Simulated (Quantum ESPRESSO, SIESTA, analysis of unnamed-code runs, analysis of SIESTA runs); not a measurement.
**Cu_i (4-fold void) in Cu2O (Pn-3m): how far do the levels depend on the k-points? (SIESTA)**

Question: at which Fermi levels does Cu_i (4-fold void) in Cu2O (Pn-3m) change its charge, and how much of the answer depends on the k-points? The model is a cell of 72 host atoms with 1 Cu put in.

Calculated with SIESTA 5.4.2; SIESTA numerical-orbital DFT, PBEsol, DZP basis, PseudoDojo 0.4.1 potentials converted to PSML; charged supercells in a uniform background, point-charge correction with alignment at far sites.

The experiments to compare with:

“Importance of surface oxygen vacancies for ultrafast hot carrier relaxation and transport in Cu2O” (2021, arxiv:2103.03167) quotes from earlier work for Cu2O, cuprite (literature value for bulk): band gap (direct band gap, experimental column) 2.17 eV.

Most raw output is cut from this account.

In doubt: a PseudoDojo file used here is known to give poor structures and forces, which bears on pressures, cells, forces and phonons.

## (1) Starting point

The cell holds 73 atoms: 49 Cu and 24 O. Cell: a = 9.489 Å, b = 12.003 Å, c = 8.487 Å, α = 90.0°, β = 90.0°, γ = 108.4°. It derives from Cu2O (space group Pn-3m). Nearest the centre at fractional (0.521, 0.146, 0.344): Cu73 at 0.00 Å, O17 at 1.88 Å, Cu5 at 1.88 Å, O33 at 1.88 Å, Cu9 at 1.88 Å, Cu11 at 2.15 Å, Cu12 at 2.15 Å, Cu44 at 2.40 Å.

Screening for the image-charge correction: ε∞ = 10.93, ε0 = 12.03, from a response run on this crystal (DFPT, PBEsol, Quantum ESPRESSO) at that run's own cell.

The cell's shortest repeat is 8.5 Å.

The primitive cell was relaxed at this level beforehand, to 76.42 Å³.

The defect-free supercell was relaxed beforehand, from displaced atoms: they ended at most 0.03 Å from the sites they started about, so the symmetric structure holds.

## (2) Band edges

Levels are counted from the valence top, which comes from the unit cell, dense mesh; the energy of the host comes from the defect-free supercell at the defects' own k-points, so that the host's part of the sampling error cancels.

host.fdf

```
SystemName                      Cu2O
SystemLabel                     host
NumberOfSpecies                 2
NumberOfAtoms                   6
%block ChemicalSpeciesLabel
  1   29 Cu
  2    8 O
%endblock ChemicalSpeciesLabel
LatticeConstant                 1.0 Ang
%block LatticeVectors
     4.243638000     0.000000000     0.000000000
     0.000000000     4.243638000     0.000000000
     0.000000000     0.000000000     4.243638000
%endblock LatticeVectors
AtomicCoordinatesFormat         Fractional
%block AtomicCoordinatesAndAtomicSpecies
     0.250000118     0.250000118     0.250000118  1
     0.749999882     0.749999882     0.250000118  1
     0.749999882     0.250000118     0.749999882  1
     0.250000118     0.749999882     0.749999882  1
     0.000000000     0.000000000     0.000000000  2
     0.500000000     0.500000000     0.500000000  2
%endblock AtomicCoordinatesAndAtomicSpecies
%block kgrid.MonkhorstPack
    8   0   0  0.00
    0   8   0  0.00
    0   0   8  0.00
%endblock kgrid.MonkhorstPack
XC.Functional                   GGA
XC.Authors                      PBEsol
PAO.BasisSize                   DZP
PAO.EnergyShift                 0.005 Ry
Mesh.Cutoff                     300 Ry
OccupationFunction              FD
ElectronicTemperature           0.01 eV
MaxSCFIterations                150
SCF.MustConverge                true
SCF.Mixer.Method                Pulay
SCF.Mixer.Weight                0.2
SCF.Mixer.History               10
SCF.DM.Tolerance                1.0e-4
SCF.H.Tolerance                 1.0e-3 eV
WriteForces                     true
Charge.Mulliken                 end
```

Command:

```bash
OMP_NUM_THREADS=1 siesta host.fdf > host.out
```

The job ended after 38 s (1 MPI rank of Arm Neoverse V2, shared host; peak memory 0.23 GiB).

The gap at this level is 0.46 eV.

Test of the sampling: at one point at (¼, ¼, ¼) the host's energy lies 4 meV an atom below its value on the primitive cell's dense mesh, close enough for the relaxations.

## (3) Relaxing each charge state

Each state starts from the atoms near the defect displaced at random, so that no symmetry of the ideal site is imposed. An odd electron count needs spin polarisation, and the total moment is held fixed to keep the state apart from its neighbours in spin. Charge 0 is shown in full.

defect.fdf

```
SystemName                      Cu49O24
SystemLabel                     defect
NumberOfSpecies                 2
NumberOfAtoms                   73
%block ChemicalSpeciesLabel
  1   29 Cu
  2    8 O
%endblock ChemicalSpeciesLabel
LatticeConstant                 1.0 Ang
%block LatticeVectors
     8.487276000     4.243638000     0.000000000
    -8.487276000     8.487276000     0.000000000
     0.000000000     0.000000000     8.487276000
%endblock LatticeVectors
AtomicCoordinatesFormat         Fractional
%block AtomicCoordinatesAndAtomicSpecies
     0.166503332     0.045778883     0.125424570  1
     0.502946028     0.375997329     0.129980662  1
     0.830950188     0.211164083     0.127198668  1
     0.166666588     0.291666647     0.125000059  1
     0.502565139     0.128209654     0.121243734  1
     0.835062400     0.462037792     0.121849228  1
     0.000000000     0.125000059     0.374999941  1
     0.333333333     0.458333392     0.374999941  1
     0.669623384     0.292562254     0.370017767  1
     0.000000000     0.374999941     0.374999941  1
     0.336854236     0.206039338     0.374219598  1
     0.671692273     0.043166845     0.377484529  1
     0.000000000     0.000000000     0.000000000  2
     0.329219071     0.329791042     0.001739316  2
     0.667917574     0.169880540     0.004014005  2
     0.004614878     0.251800196     0.253148143  2
     0.333907646     0.080305296     0.246229516  2
     0.666037187     0.418193120     0.244653075  2
     0.166627689     0.039850529     0.619691756  1
     0.501274345     0.375237746     0.630732956  1
     0.833060012     0.210908689     0.629543589  1
     0.166666588     0.291666647     0.625000059  1
     0.500801812     0.121078422     0.624985576  1
     0.833333255     0.458333314     0.625000059  1
     0.000000000     0.125000059     0.874999941  1
     0.333333333     0.458333392     0.874999941  1
     0.665085076     0.288559617     0.870854456  1
     0.000000000     0.374999941     0.874999941  1
     0.333333333     0.208333274     0.874999941  1
     0.666666667     0.041666608     0.874999941  1
     0.000000000     0.000000000     0.500000000  2
     0.333177348     0.336630990     0.503523070  2
     0.662985101     0.167897460     0.496805858  2
     0.000000000     0.250000000     0.750000000  2
     0.330078022     0.082895207     0.745256382  2
     0.666666667     0.416666667     0.750000000  2
     0.166666745     0.541666686     0.125000059  1
     0.500968920     0.871222331     0.123846480  1
     0.833333412     0.708333353     0.125000059  1
     0.166666588     0.791666647     0.125000059  1
     0.499999922     0.624999980     0.125000059  1
     0.833333255     0.958333314     0.125000059  1
     0.000000000     0.625000059     0.374999941  1
     0.334311855     0.954529475     0.374079491  1
     0.666666667     0.791666726     0.374999941  1
     0.000000000     0.874999941     0.374999941  1
     0.333333333     0.708333274     0.374999941  1
     0.666666667     0.541666608     0.374999941  1
     0.000000000     0.500000000     0.000000000  2
     0.333333333     0.833333333     0.000000000  2
     0.666666667     0.666666667     0.000000000  2
     0.000000000     0.750000000     0.250000000  2
     0.333333333     0.583333333     0.250000000  2
     0.662586078     0.918201742     0.251707329  2
     0.166666745     0.541666686     0.625000059  1
     0.495141715     0.872457621     0.627150779  1
     0.833333412     0.708333353     0.625000059  1
     0.166666588     0.791666647     0.625000059  1
     0.499999922     0.624999980     0.625000059  1
     0.833333255     0.958333314     0.625000059  1
     0.000000000     0.625000059     0.874999941  1
     0.333333333     0.958333392     0.874999941  1
     0.666666667     0.791666726     0.874999941  1
     0.000000000     0.874999941     0.874999941  1
     0.333333333     0.708333274     0.874999941  1
     0.666666667     0.541666608     0.874999941  1
     0.000000000     0.500000000     0.500000000  2
     0.329412722     0.832174470     0.495834734  2
     0.666666667     0.666666667     0.500000000  2
     0.000000000     0.750000000     0.750000000  2
     0.333333333     0.583333333     0.750000000  2
     0.666666667     0.916666667     0.750000000  2
     0.519366568     0.146597953     0.349202139  1
%endblock AtomicCoordinatesAndAtomicSpecies
%block kgrid.MonkhorstPack
    1   0   0  0.25
    0   1   0  0.25
    0   0   1  0.25
%endblock kgrid.MonkhorstPack
XC.Functional                   GGA
XC.Authors                      PBEsol
PAO.BasisSize                   DZP
PAO.EnergyShift                 0.005 Ry
Mesh.Cutoff                     300 Ry
Spin                            polarized
%block DM.InitSpin
    73   1.000
%endblock DM.InitSpin
Spin.Fix                        true
Spin.Total                      1.0
OccupationFunction              FD
ElectronicTemperature           0.01 eV
MaxSCFIterations                150
SCF.MustConverge                true
SCF.Mixer.Method                Pulay
SCF.Mixer.Weight                0.1
SCF.Mixer.History               10
SCF.DM.Tolerance                3.0e-4
SCF.H.Tolerance                 3.0e-3 eV
WriteForces                     true
Charge.Mulliken                 end
SaveRho                         true
SaveElectrostaticPotential      true
Charge.Hirshfeld                end
Charge.Voronoi                  end
MD.TypeOfRun                    Broyden
MD.Steps                        90
MD.MaxForceTol                  0.04 eV/Ang
MD.MaxDispl                     0.15 Ang
WriteCoorStep                   true
AtomCoorFormatOut               Fractional
```

Command:

```bash
OMP_NUM_THREADS=1 siesta defect.fdf > defect.out
```

Wall time 72 min (1 MPI rank); peak memory 1.2 GiB.

The steps and moves of this run count from the displaced start.

The steps of the relaxation:

```csv
step,energy less that of the first step (eV),largest force (eV/Å)
0,0.0000,9.4486
1,-2.6090,2.3620
2,-3.0842,1.6106
3,-3.4442,1.0739
4,-3.7709,0.6553
5,-3.9292,0.3687
6,-4.0205,0.2095
7,-4.0550,0.1638
8,-4.0902,0.1110
9,-4.1088,0.0990
10,-4.1242,0.0945
11,-4.1349,0.0992
12,-4.1482,0.0762
13,-4.1554,0.0673
14,-4.1646,0.0594
15,-4.1735,0.0530
16,-4.1797,0.0432
```

The atoms that moved most (Å):

```csv
atom,dx,dy,dz,length
Cu9,0.157,0.399,0.225,0.484
Cu5,-0.177,-0.232,-0.385,0.483
Cu11,-0.359,-0.179,-0.142,0.426
Cu12,0.282,0.116,0.167,0.347
Cu44,-0.171,-0.198,-0.118,0.286
Cu23,0.099,0.153,0.209,0.277
O33,0.115,0.120,0.087,0.188
Cu1,-0.056,-0.107,-0.100,0.157
```

Neighbours of Cu73 at the end:

```csv
atom,distance (Å)
O17,1.987
O33,1.989
Cu5,2.418
Cu9,2.426
Cu12,2.452
Cu11,2.459
Cu23,2.485
Cu44,2.495
```

Energies on the run's own zero. States near gap, by row:

```csv
spin,k,band,energy (eV),filled by count
up,0,534,-3.194,1
up,0,535,-3.152,1
up,0,536,-3.062,1
up,0,537,-2.968,1
up,0,538,-2.121,1
up,0,539,-1.715,0
up,0,540,-1.429,0
up,0,541,-1.231,0
up,0,542,-1.107,0
down,0,533,-3.222,1
down,0,534,-3.171,1
down,0,535,-3.132,1
down,0,536,-3.043,1
down,0,537,-2.95,1
down,0,538,-2.073,0
down,0,539,-1.692,0
down,0,540,-1.399,0
down,0,541,-1.2,0
```

The states that were run, at one point at (¼, ¼, ¼), on 1 MPI rank of Arm Neoverse V2, shared host:

```csv
charge,moment (μB),outcome,structures computed,largest displacement of a host atom from its site (Å),lowest empty less highest filled level (eV),time
+1,0,converged,16,0.47,0.82,36 min
−1,0,converged,18,0.54,0.36,44 min
0,1,converged,17,0.50,0.05,72 min
```

Against the host's sites the lattice moves most at charge −1 (0.54 Å); the smallest move among the states is 0.47 Å.

## (4) Corrections and levels

A charged cell interacts with its images and the background. The point-charge term, screened by the static dielectric constant, takes that out, and the potential far from the defect is aligned with the host's. Chemical potentials: Cu (fcc) and O (O2 molecule), run alike.

By state, in eV; the first energy still holds the atoms taken out or put in:

```csv
charge,moment (μB),"energy over the host, electrons at the valence top",point-charge term,potential shift at far sites,its spread,correction
−1,0,-5151.90,0.171,0.030,0.064,0.141
0,1,-5152.66,0.000,-,-,0.000
+1,0,-5153.35,0.171,-0.028,0.069,0.143
```

Potentials at atomic sites for charge −1, some of the atoms; distances and the model charge refer to the site on which the defect was built:

```csv
atom,distance from that site (Å),potential less the host's (eV),point-charge model (eV)
O33,2.038,-0.349,0.260
Cu44,2.615,-0.112,0.124
Cu38,3.641,0.151,0.009
Cu56,3.967,0.106,-0.010
Cu29,4.559,-0.076,0.006
Cu4,4.654,-0.031,-0.024
Cu60,4.891,-0.087,-0.039
O13,5.707,-0.092,-0.048
O69,6.102,-0.052,-0.083
Cu64,6.440,-0.051,-0.075
O71,6.966,-0.029,-0.093
```

Over the charge states the far sites scatter by a standard deviation of up to 0.07 eV about the model once its mean shift is taken off, which is the uncertainty of the alignment.

Limit set by the element alone; other compounds of these elements are not counted. Chemical potentials from the elements' reference states: Cu 0.00 eV, O -1.04 eV. Formation energy by charge state (Cu-rich; gap 0.46 eV):

```csv
charge,at valence top (eV),at conduction bottom (eV),correction included (eV)
+1,1.53,1.99,0.14
0,2.08,2.08,0.00
−1,2.98,2.51,0.14
```

| Fermi level (eV) | lowest formation energy (eV) |
| --- | --- |
| 0.00 | 1.53 |
| 0.04 | 1.57 |
| 0.08 | 1.61 |
| 0.13 | 1.65 |
| 0.17 | 1.70 |
| 0.21 | 1.74 |
| 0.25 | 1.78 |
| 0.29 | 1.82 |
| 0.34 | 1.86 |
| 0.38 | 1.91 |
| 0.42 | 1.95 |
| 0.46 | 1.99 |

Limit set by the element alone; other compounds of these elements are not counted. Chemical potentials from the elements' reference states: O 0.00 eV, Cu -0.52 eV. Formation energies (O-rich), with the Fermi level at the valence top and at the conduction bottom (gap 0.46 eV):

```csv
charge,at valence top (eV),at conduction bottom (eV),correction included (eV)
+1,2.05,2.51,0.14
0,2.60,2.60,0.00
−1,3.49,3.03,0.14
```

(Fermi level (eV), lowest formation energy (eV)): (0.00, 2.05), (0.04, 2.09), (0.08, 2.13), (0.13, 2.17), (0.17, 2.21), (0.21, 2.26), (0.25, 2.30), (0.29, 2.34), (0.34, 2.38), (0.38, 2.42), (0.42, 2.47), (0.46, 2.51)

So at this level: (+1/0) at 0.55 eV (0.69 without the correction) and (0/−1) at 0.89 eV (0.75 without the correction), in a gap of 0.46 eV. (+1/0) and (0/−1) lie outside the gap, so the charge beyond is not the lowest at any Fermi level in the gap, within the error of the correction.

## (5) SIESTA, PBEsol, DZP, 2×2×2

The k-points change from one point at (¼, ¼, ¼) to 2×2×2 shifted by half a step on the same structures. A defect state disperses through its periodic images, and a carrier in a host band fills it differently at other k-points; both move the energies of the states that hold these electrons.

defect.fdf

```
SystemName                      Cu49O24
SystemLabel                     defect
NumberOfSpecies                 2
NumberOfAtoms                   73
%block ChemicalSpeciesLabel
  1   29 Cu
  2    8 O
%endblock ChemicalSpeciesLabel
LatticeConstant                 1.0 Ang
%block LatticeVectors
     8.487276000     4.243638000     0.000000000
    -8.487276000     8.487276000     0.000000000
     0.000000000     0.000000000     8.487276000
%endblock LatticeVectors
AtomicCoordinatesFormat         Fractional
%block AtomicCoordinatesAndAtomicSpecies
     0.151990344     0.040224685     0.110771701  1
     0.498419438     0.368803764     0.128136519  1
[... 2 atom lines left out ...]
     0.467228590     0.116151637     0.072441264  1
[... 3 atom lines left out ...]
     0.716379908     0.318943086     0.398237786  1
[... 1 atom line left out ...]
     0.292259456     0.204577024     0.356860434  1
[... 5 atom lines left out ...]
     0.319219657     0.079047310     0.236802833  2
[... 15 atom lines left out ...]
     0.683874622     0.173802250     0.509331380  2
[... 39 atom lines left out ...]
     0.514290019     0.138589617     0.353015620  1
%endblock AtomicCoordinatesAndAtomicSpecies
%block kgrid.MonkhorstPack
    2   0   0  0.50
    0   2   0  0.50
    0   0   2  0.50
%endblock kgrid.MonkhorstPack
XC.Functional                   GGA
XC.Authors                      PBEsol
PAO.BasisSize                   DZP
PAO.EnergyShift                 0.005 Ry
Mesh.Cutoff                     300 Ry
NetCharge                       -1.0
OccupationFunction              FD
ElectronicTemperature           0.01 eV
MaxSCFIterations                150
SCF.MustConverge                true
SCF.Mixer.Method                Pulay
SCF.Mixer.Weight                0.2
SCF.Mixer.History               10
SCF.DM.Tolerance                1.0e-4
SCF.H.Tolerance                 1.0e-3 eV
WriteForces                     true
Charge.Mulliken                 end
SaveRho                         true
SaveElectrostaticPotential      true
Charge.Hirshfeld                end
Charge.Voronoi                  end
```

Wall time 9.9 min (1 MPI rank); peak memory 0.96 GiB.

On the kept structures the largest force at this level is 0.07 eV/Å, so they are close to rest here too.

At charge 0 filled and empty levels, counted over both spins and all k-points, touch or overlap: the last carrier shares a level or a band, or the held moment keeps an electron of one spin above an empty level of the other.

By state, in eV; the first energy still holds the atoms taken out or put in:

```csv
charge,moment (μB),"energy over the host, electrons at the valence top",point-charge term,potential shift at far sites,its spread,correction
−1,0,-5152.02,0.171,0.038,0.066,0.134
0,1,-5152.71,0.000,-,-,0.000
+1,0,-5153.35,0.171,-0.028,0.069,0.143
```

Against the first level the gap goes from 0.46 to 0.46 eV, and the level that moves most, (0/−1), from 0.89 to 0.82 eV. Both gaps come from the dense mesh of the unit cell, so this step does not test the gap.

## (6) Side by side

Gap and levels in eV, each above its own valence top, and the processor time of the defect runs (shared machines):

```csv
level of method,gap,(+1/0),(0/−1),runs,core time
"SIESTA, PBEsol, DZP, k = ¼",0.46,0.55,0.89,relaxations,2.5 h
"SIESTA, PBEsol, DZP, 2×2×2",0.46,0.50,0.82,single points,40 min
```

Values below zero or above the gap of their row lie outside the gap.

Formation energies in eV with the Fermi level at the valence top and the elements as references, each run at its own level:

```csv
level of method,+1,0,−1
"SIESTA, PBEsol, DZP, k = ¼",1.53,2.08,2.98
"SIESTA, PBEsol, DZP, 2×2×2",1.53,2.03,2.85
```

## (7) Summary of results

* gap of the host (SIESTA, PBEsol): 0.46 eV
* level (plus 1/0), SIESTA, PBEsol, DZP, k = ¼: 0.55 eV above the valence top, near a band edge before or after the correction
* level (plus 1/0), SIESTA, PBEsol, DZP, 2×2×2: 0.50 eV above the valence top, near a band edge before or after the correction

In words: At the level trusted most (SIESTA, PBEsol, DZP, 2×2×2) no transition falls inside the gap of 0.46 eV: charge +1 is lowest across it. (+1/0) and (0/−1) reach a band edge before or after the correction; the carrier may then sit in a band, where the point-charge correction doesn't apply and the value depends on how these k-points fill the band, which is not corrected here. Only the charges −1, 0 and +1 were placed; others may be stable too. Keep in mind: the images are only 8.5 Å apart; PBEsol makes the gap too small and tends to spread out bound carriers; where a gas molecule sets a chemical potential or the host's formation energy, its binding is uncorrected.

Computed beside measured:

```
                  quantity  measured  PBEsol PseudoDojo, SIESTA
band gap (direct gap) (eV)      2.17            0.46 (-1.71 eV)
```

Measured values from arxiv:2103.03167 (2021).

Verdict: The band gap is off by -1.71 eV: a clear miss. Local and semilocal functionals usually give gaps below the measured ones. Zero-point and thermal motion shift the measured gap.

[Logs are printed without paths, hosts, clocks, repeated set-up lines and the standing remarks that a program may print on its own settings, such as how far it seeks lower states.]

[Hosts, paths, dates, database ids (printed as entryN), source tags and the programs' standing remarks are cut or masked in the printed files.]

[For some hosts the program warned that the k-mesh of the response run may be too coarse for force constants and the static dielectric constant; such warnings are not shown here.]

[Charge tables in the logs are Mulliken or Hirshfeld populations, whose sizes and signs can differ; where basis functions stand at a vacancy, SIESTA counts their charge against the missing atom's valence.]

[In relaxation paths of CP2K, step 0 can be the structure after the first move, since the trajectory file begins there, and the last row can be the final structure solved once more.]

[This study's Quantum ESPRESSO runs used version 7.5.]
